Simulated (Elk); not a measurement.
# Bands of LiVS2 in the lowest magnetic state tried

Wanted: the exchange-split electronic structure of LiVS2.

Program: Elk 11.2.3 (patched build). Level of theory: PBE; all-electron APW+lo, Dirac cores, scalar-relativistic bands. Results are calculated unless marked as measured.

**1. The starting structure**

It takes space group P-3m1 (No. 164, trigonal). The conventional cell has a = 3.380 Å, b = 3.380 Å, c = 6.138 Å, α = 90.00°, β = 90.00°, γ = 120.00°. Nearest to Li lie 6 S at 2.54 Å. Nearest to V lie 6 S at 2.43 Å. Nearest to S lie 3 V at 2.43 Å and 3 Li at 2.54 Å. Farther neighbours and most contacts between anions are not listed.

Structure file:

```cif
data_structure
_symmetry_space_group_name_H-M 'P 1'
_symmetry_Int_Tables_number 1
_cell_length_a 3.3803
_cell_length_b 3.3803
_cell_length_c 6.1381
_cell_angle_alpha 90.000
_cell_angle_beta 90.000
_cell_angle_gamma 120.000
_cell_volume 60.74
loop_
_atom_site_label
_atom_site_type_symbol
_atom_site_fract_x
_atom_site_fract_y
_atom_site_fract_z
_atom_site_occupancy
Li1 Li 0.00000 0.00000 0.50000 1
V2 V 0.00000 0.00000 0.00000 1
S3 S 0.33333 0.66667 0.23500 1
S4 S 0.66667 0.33333 0.76500 1
```

**2. The magnetic state**

Bands and densities of states are read from a converged potential, so the magnetic state comes first.

This is the lowest of the starts that converged (ferro +).

The last three numbers of an atom's line are a seed field in its sphere. It points against the wanted moment and shrinks by the factor reducebf each loop.

File elk.in:

```
tasks
  0

xctype
  20

rgkmax
  7.0

nempty
  14

swidth
  0.003

reducebf
  0.6

epsengy
  1e-05

maxscl
  100

lmaxi
  3

spinpol
  .true.

sppath
  './'

avec
  6.38784121907 0.00000000000 0.00000000000
  -3.19392060954 5.53203277103 0.00000000000
  0.00000000000 0.00000000000 11.59932792557

atoms
  3
  'Li.in'
  1
  0.0000000000 0.0000000000 0.5000000000   0.000000 0.000000 0.000000
  'V.in'
  1
  0.0000000000 0.0000000000 0.0000000000   0.000000 0.000000 -0.200000
  'S.in'
  2
  0.3333333333 0.6666666667 0.2350000000   0.000000 0.000000 0.000000
  0.6666666667 0.3333333333 0.7650000000   0.000000 0.000000 0.000000

ngridk
  6 6 6
```

Started as:

```
> OMP_NUM_THREADS=2 elk
```

Numbers of over 12 decimals in the logs are rounded to 6 here.

Output:

```text
┌─────────────────────────┐
│ Elk code version 11.2.3 │
└─────────────────────────┘

All units are atomic (Hartree, Bohr, etc.)

┌─────────────────────────────────────────────────┐
│ Ground-state run starting from atomic densities │
└─────────────────────────────────────────────────┘

Lattice vectors :
   6.387841219       0.000000000       0.000000000
  -3.193920610       5.532032771       0.000000000
   0.000000000       0.000000000       11.59932793

Species : 1 (Li)
 parameters loaded from : Li.in
 name : lithium
 nuclear charge    :   -3.000000000
 electronic charge :    3.000000000
 atomic mass :    12652.66898
 muffin-tin radius :    1.800000000
 number of radial points in muffin-tin :    593
 inner part over the whole radius :   0.9806707936E-02
 number on inner part of muffin-tin    :    401
 approximate nuclear radius :   0.4000070961E-04
 number of mesh points to nuclear radius :    148
 atomic positions (lattice), magnetic fields (Cartesian) :
  1 :   0.00000000  0.00000000  0.00000000    0.00000000  0.00000000  0.00000000

Species : 2 (V)
 parameters loaded from : V.in
 name : vanadium
 nuclear charge    :   -23.00000000
 electronic charge :    23.00000000
 atomic mass :    92860.67382
 muffin-tin radius :    2.366627132
 number of radial points in muffin-tin :    993
 inner part over the whole radius :   0.9961420585E-02
 number on inner part of muffin-tin    :    699
 approximate nuclear radius :   0.6897515165E-04
 number of mesh points to nuclear radius :    327
 atomic positions (lattice), magnetic fields (Cartesian) :
  1 :   0.00000000  0.00000000  0.50000000    0.00000000  0.00000000 -0.20000000

Species : 3 (S)
 parameters loaded from : S.in
 name : sulphur
 nuclear charge    :   -16.00000000
 electronic charge :    16.00000000
 atomic mass :    58450.91931
 muffin-tin radius :    2.169408204
 number of radial points in muffin-tin :    793
 inner part over the whole radius :   0.9932438642E-02
 number on inner part of muffin-tin    :    554
 approximate nuclear radius :   0.6195814986E-04
 number of mesh points to nuclear radius :    251
 atomic positions (lattice), magnetic fields (Cartesian) :
  1 :   0.33333333 -0.33333333 -0.26500000    0.00000000  0.00000000  0.00000000
  2 :  -0.33333333  0.33333333  0.26500000    0.00000000  0.00000000  0.00000000

Total number of atoms per unit cell :    4
Total muffin-tin volume :    165.4874099
 ratio of muffin-tin to unit cell volume :   0.4037320952

Spin treatment :
 spin-polarised
 global magnetic field (Cartesian) :    0.000000000       0.000000000       0.000000000
 collinear magnetisation in z-direction

Number of Bravais lattice symmetries :   24
Number of crystal symmetries         :   12
Crystal has inversion symmetry
Real symmetric eigensolver will be used

k-point grid :      6     6     6
k-point offset :    0.000000000       0.000000000       0.000000000
k-point set is reduced with full crystal symmetry group
Total number of k-points :       34

Muffin-tin radius times maximum |G+k| :    7.000000000
 using average radius
Maximum |G+k| for APW functions       :    3.292009390
Maximum (1/2)|G+k|²                   :    5.418662913
Maximum |G| for potential and density :    12.00000000
Constant for pseudocharge density :    7
 order of it for each species :   14  14  14
 order of it for pair densities of each species (exact exchange by exxq0 0: 14) :    5  12  10
Radial integration step length :    1

G-vector grid sizes :     25    25    45
Number of G-vectors :    11973

Maximum angular momentum used for
 APW functions            :    8
 outer part of muffin-tin :    6
 inner part of muffin-tin :    3

Number of empty states         :     56
Total number of valence states :    142
Total number of core states    :     30

Third-order local-orbitals added for an l without core states : T
Total number of local-orbitals :     37

Exchange-correlation functional :     20     0     0
 Perdew-Burke-Ernzerhof, Phys. Rev. Lett. 77, 3865 (1996)
 gradient requirement :    1
 generalised gradient approximation (GGA)

Smearing type :    3
 Fermi-Dirac
Smearing width :   0.3000000000E-02
Effective electronic temperature (K) :    947.3250744

Mixing type :    3
 Broyden mixing, J. Phys. A: Math. Gen. 17, L317 (1984)

Kohn-Sham potential initialised from atomic data

┌──────────────────────────────┐
│ Self-consistent loop started │
└──────────────────────────────┘

┌─────────────────┐
│ Loop number : 1 │
└─────────────────┘

Energies :
 Fermi                       :     0.148195
 sum of occupied eigenvalues :     -1009.3473010686
 electron kinetic            :      1766.8986477517
 core electron kinetic       :      1651.4138124570
 Coulomb                     :     -3424.3594575479
 Coulomb potential           :     -2647.1333100194
 nuclear-nuclear             :     -262.30389499496
 electron-nuclear            :     -3683.9312414288
 Hartree                     :      521.87567887586
 Madelung                    :     -2100.7928025382
 xc potential                :     -129.05841741897
 xc effective B-field        :    -0.41768471278073E-01
 external B-field            :      0.000000
 exchange                    :     -96.168848456190
 correlation                 :     -2.372273
 electron entropic           :    -0.21417107406723E-02
 total energy                :     -1756.0040726938
 (external B-field energy excluded from total)

Density of states at Fermi energy :    71.10706684
 (states/Hartree/unit cell)

Estimated indirect band gap :   0.2948640732E-02
 from k-point 19 to k-point 3
Estimated direct band gap   :   0.4708721224E-02
 at k-point 10

Charges :
 core                        :    30.00000000
 valence                     :    28.00000000
 interstitial                :    5.410246017
 muffin-tins (core leakage)
  species : 1 (Li)
   atom 1                    :    2.143584652     (   0.000000000    )
  species : 2 (V)
   atom 1                    :    21.11974699     ( -0.2213275039E-06)
  species : 3 (S)
   atom 1                    :    14.66321117     (  0.8651827194E-04)
   atom 2                    :    14.66321117     (  0.8651827194E-04)
 total in muffin-tins        :    52.58975398
 total calculated charge     :    57.99903280
 total charge                :    58.00000000
 error                       :   0.9672016774E-03

Moments :
 interstitial                :   0.1665290453
 muffin-tins
  species : 1 (Li)
   atom 1                    :   0.1350132932E-02
  species : 2 (V)
   atom 1                    :    1.379716315
  species : 3 (S)
   atom 1                    :  -0.1190079515E-01
   atom 2                    :  -0.1190079515E-01
 total in muffin-tins        :    1.357264858
 total moment                :    1.523793903

[... earlier loops left out ...]

┌──────────────────┐
│ Loop number : 24 │
└──────────────────┘

Energies :
 Fermi                       :     0.237746
 sum of occupied eigenvalues :     -1003.3036245448
 electron kinetic            :      1768.7733190226
 core electron kinetic       :      1650.9870685078
 Coulomb                     :     -3425.4677782803
 Coulomb potential           :     -2644.3401933910
 nuclear-nuclear             :     -262.30389499496
 electron-nuclear            :     -3688.9306424258
 Hartree                     :      525.76675914046
 Madelung                    :     -2103.2976815848
 xc potential                :     -127.68674716585
 xc effective B-field        :    -0.50003059012661E-01
 external B-field            :      0.000000
 exchange                    :     -96.325626769204
 correlation                 :     -2.374329
 electron entropic           :    -0.27856429278838E-02
 total energy                :     -1755.3972003606
 (external B-field energy excluded from total)

Density of states at Fermi energy :    97.90968572
 (states/Hartree/unit cell)

Estimated indirect band gap :   0.5983379649E-03
 from k-point 12 to k-point 3
Estimated direct band gap   :   0.1620668539E-02
 at k-point 3

Charges :
 core                        :    30.00000000
 valence                     :    28.00000000
 interstitial                :    5.309666756
 muffin-tins (core leakage)
  species : 1 (Li)
   atom 1                    :    2.144196409     (   0.000000000    )
  species : 2 (V)
   atom 1                    :    21.48567233     ( -0.2213319252E-06)
  species : 3 (S)
   atom 1                    :    14.53023225     (  0.8691387909E-04)
   atom 2                    :    14.53023225     (  0.8691387909E-04)
 total in muffin-tins        :    52.69033324
 total calculated charge     :    57.99906043
 total charge                :    58.00000000
 error                       :   0.9395728841E-03

Moments :
 interstitial                :   0.1925684299
 muffin-tins
  species : 1 (Li)
   atom 1                    :   0.2085023374E-02
  species : 2 (V)
   atom 1                    :    1.483073854
  species : 3 (S)
   atom 1                    :  -0.1000807109E-01
   atom 2                    :  -0.1000807109E-01
 total in muffin-tins        :    1.465142736
 total moment                :    1.657711166

┌──────────────────────────────┐
│ Self-consistent loop stopped │
└──────────────────────────────┘

Wrote STATE.OUT
```

Run time: 3.5 min. Hardware: 2 threads of Arm Neoverse V2, shared host; peak memory 0.19 GiB; 7 min of CPU time.

Spin moment in the muffin-tin sphere by atom:

```csv
atom,spin moment in the muffin-tin sphere (μB)
Li1,0.00
V2,1.48
S3,-0.01
S4,-0.01
```

This step gave:

```
density of states at the Fermi level : 3.598 states/eV/cell
moment between the spheres           : 0.1926 μB
magnetization                        : 1.658 μB
final state                          : ferromagnetic
```

**3. Levels along a path and on the mesh**

The potential is kept. Point names follow a standard table for this cell's lattice and can differ from other conventions. The density of states is interpolated from the levels on the mesh (so its value at the Fermi level can differ from the smeared one of the ground-state run), and the bands are solved anew along a path of special points.

elk.in: that of step 2 with these lines changed.

```diff
@@ -1,3 +1,7 @@
 tasks
-  0
+  10
+  20
+  15
+  33
+  73
 
@@ -45,3 +49,3 @@
   1
-  0.0000000000 0.0000000000 0.0000000000   0.000000 0.000000 -0.200000
+  0.0000000000 0.0000000000 0.0000000000   0.000000 0.000000 -0.000200
   'S.in'
@@ -53 +57,22 @@
   6 6 6
+
+wplot
+  300 60 1
+  -0.35000 0.25000
+
+plot1d
+  7 84
+  0.00000000 0.00000000 0.00000000
+  0.50000000 0.00000000 0.00000000
+  0.33333333 0.33333333 0.00000000
+  0.00000000 0.00000000 0.00000000
+  0.00000000 0.00000000 0.50000000
+  0.50000000 0.00000000 0.50000000
+  0.33333333 0.33333333 0.50000000
+
+plot3d
+  0 0 0
+  1 0 0
+  0 1 0
+  0 0 1
+  17 17 31
```

Started as:

```
> OMP_NUM_THREADS=2 elk
```

Output:

```text
┌─────────────────────────────────┐
│ Elk code version 11.2.3 started │
└─────────────────────────────────┘

Info(readinput): the functional depends on the density's gradient
 muffin-tin radial points multiplied by    2.00000
 (not where nrmtscf is given)

┌───────────────────┐
│ Current task : 10 │
└───────────────────┘
Info(checkmt): changed muffin-tin radius of species 2 (V) from   2.4000 to   2.3666
Info(checkmt): changed muffin-tin radius of species 3 (S) from   2.2000 to   2.1694

Info(findsymcrys): atomic basis shift (lattice) :
   0.000000000       0.000000000      0.5000000000
See GEOMETRY.OUT for new atomic positions

Info(writedos):
 Total density of states written to TDOS.OUT

 Partial density of states written to PDOS_Sss_Aaaaa.OUT
 for all species and atoms

 Spin-quantisation axis :    0.000000000       0.000000000       1.000000000

 Eigenvalues of a random matrix symmetrised with the site
 symmetries in the Yₗₘ basis written to ELMIREP.OUT for all
 species and atoms. Degenerate eigenvalues correspond to
 irreducible representations of each site symmetry group

 Interstitial density of states written to IDOS.OUT

 Fermi energy is at zero in plots

 DOS units are states/Hartree/unit cell

┌───────────────────┐
│ Current task : 20 │
└───────────────────┘

Info(bandstr):
 Band structure plot written to BAND.OUT

 Fermi energy is at zero in plot

 Vertex location lines written to BANDLINES.OUT

┌───────────────────┐
│ Current task : 15 │
└───────────────────┘

Info(writelsj):
 muffin-tin L, S and J expectation values written to LSJ.OUT

┌───────────────────┐
│ Current task : 33 │
└───────────────────┘

Info(rhoplot): 3D density plot written to RHO3D.OUT

┌───────────────────┐
│ Current task : 73 │
└───────────────────┘

Info(vecplot):
 3D magnetisation density written to MAG3D.OUT

┌──────────────────┐
│ Elk code stopped │
└──────────────────┘
```

The job ended after 71 s (2 threads; peak memory 0.29 GiB).

The electronic bands at the labelled points (eV, zero at the Fermi level; # counts the bands kept):

```csv
point,up #6,up #7,up #8,up #9,down #6,down #7,down #8,down #9
Γ,-0.91,-0.84,-0.80,-0.80,-0.80,0.44,0.64,0.64
0.53 of the way,-2.24,-1.15,-0.04,0.03,-1.98,0.13,1.39,1.45
M,-2.51,-1.29,-0.02,0.33,-2.46,-0.10,1.68,1.95
halfway,-3.61,-0.56,0.04,0.23,-3.40,0.66,1.57,1.81
K,-3.94,-0.26,0.15,0.15,-3.75,1.20,1.69,1.69
halfway,-2.23,-0.85,-0.03,0.14,-2.04,0.53,1.15,1.70
Γ,-0.91,-0.84,-0.80,-0.80,-0.80,0.44,0.64,0.64
0.44 of the way,-0.92,-0.82,-0.82,-0.47,-0.83,0.64,0.64,0.76
A,-0.92,-0.87,-0.86,-0.26,-0.87,0.63,0.63,1.01
0.47 of the way,-2.11,-1.01,0.05,0.33,-1.79,0.31,1.47,1.58
L,-2.19,-1.64,-0.02,0.31,-2.14,-0.44,1.65,1.89
halfway,-3.07,-0.92,0.00,0.15,-2.94,0.27,1.66,1.71
H,-3.48,-0.27,-0.20,-0.20,-3.27,1.18,1.27,1.27
```

The density of states has structure finer than the step of the table below, so its rows give means over 1 eV, whole bins alone (the curve runs from -9.52 to 6.75 eV). Peaks (eV: height): up -3.4: 2.70, -0.1: 5.08, 0.2: 4.05, 2.2: 2.79; down -3.0: 2.78, 1.5: 3.01, 1.7: 3.50, 2.2: 3.08; Li1 p up -4.2: 0.0293, -0.1: 0.0127, 1.5: 0.0222, 2.1: 0.0183; Li1 p down -4.0: 0.0279, -3.3: 0.0162, 2.2: 0.0251, 6.2: 0.0495; V2 d up -0.1: 3.79, 0.2: 3.27, 1.5: 1.58, 2.2: 1.67.

The density of states by energy, zero at the Fermi level; means over each step; 7 of 8 lines; values in states/eV/cell:

```csv
energy (eV),up,down,Li1 p up,Li1 p down,V2 d up,V2 d down,S3 p up
-8,0,0,0,0,0,0,0
-7,4.2e-4,0,1.5e-6,0,2.8e-5,0,8.3e-5
-6,0.844,0.522,0.00525,0.00372,0.0677,0.0278,0.169
-5,1.17,1.29,0.00793,0.00872,0.112,0.0785,0.248
-4,1.68,1.35,0.0147,0.0146,0.322,0.166,0.368
-3,1.75,2.09,0.0100,0.0123,0.302,0.294,0.424
-2,0.523,0.642,0.00254,0.00336,0.103,0.0418,0.128
-1,1.01,0.101,0.00297,3.8e-4,0.669,0.00582,0.0596
0,2.03,0.624,0.00381,0.00318,1.53,0.411,0.119
1,0.301,1.32,0.00289,0.00428,0.184,0.962,0.0186
2,1.69,2.00,0.0125,0.0103,1.01,1.48,0.153
3,0.0125,1.06,9.3e-5,0.00657,0.00843,0.690,9.1e-4
4,0.0361,0.00457,0.00159,1.9e-4,0.00108,1.5e-4,4.7e-4
5,0.691,0.412,0.0291,0.0192,0.0344,0.0265,0.0159
6,1.06,1.09,0.0424,0.0448,0.0459,0.0677,0.0376
```

**4. Summary of results**

- state: ferromagnetic
- largest moment: 1.48 μB

**Reading.** Right at the Fermi level (the table gives means over its steps) the density of states is 4.1 states/eV a cell for spin up and 0.43 for spin down. Within the window shown, the centres of the V2 d states of the two spins lie 1.3 eV apart, a rough measure of the splitting of the spins. The state is the lowest of the starts that converged; no opposed start was among them. These are Kohn–Sham levels without spin–orbit coupling. With a GGA and lmaxo under 10 this build's totals carry angular errors that reach some ten meV an atom in oxides, so smaller differences are in doubt.

[Logs and program files are shortened in this print: banners, set-up blocks, solver, clock and traceback lines can be left out without a mark of their own.]

[Logs are printed without paths, hosts, clocks, repeated set-up lines and the standing remarks that a program may print on its own settings, such as how far it seeks lower states.]

[Hosts, paths, dates, database ids (printed as entryN), source tags and the programs' standing remarks are cut or masked in the printed files.]

[Where a cell is said to come from a database of computed structures, the database is the Materials Project.]
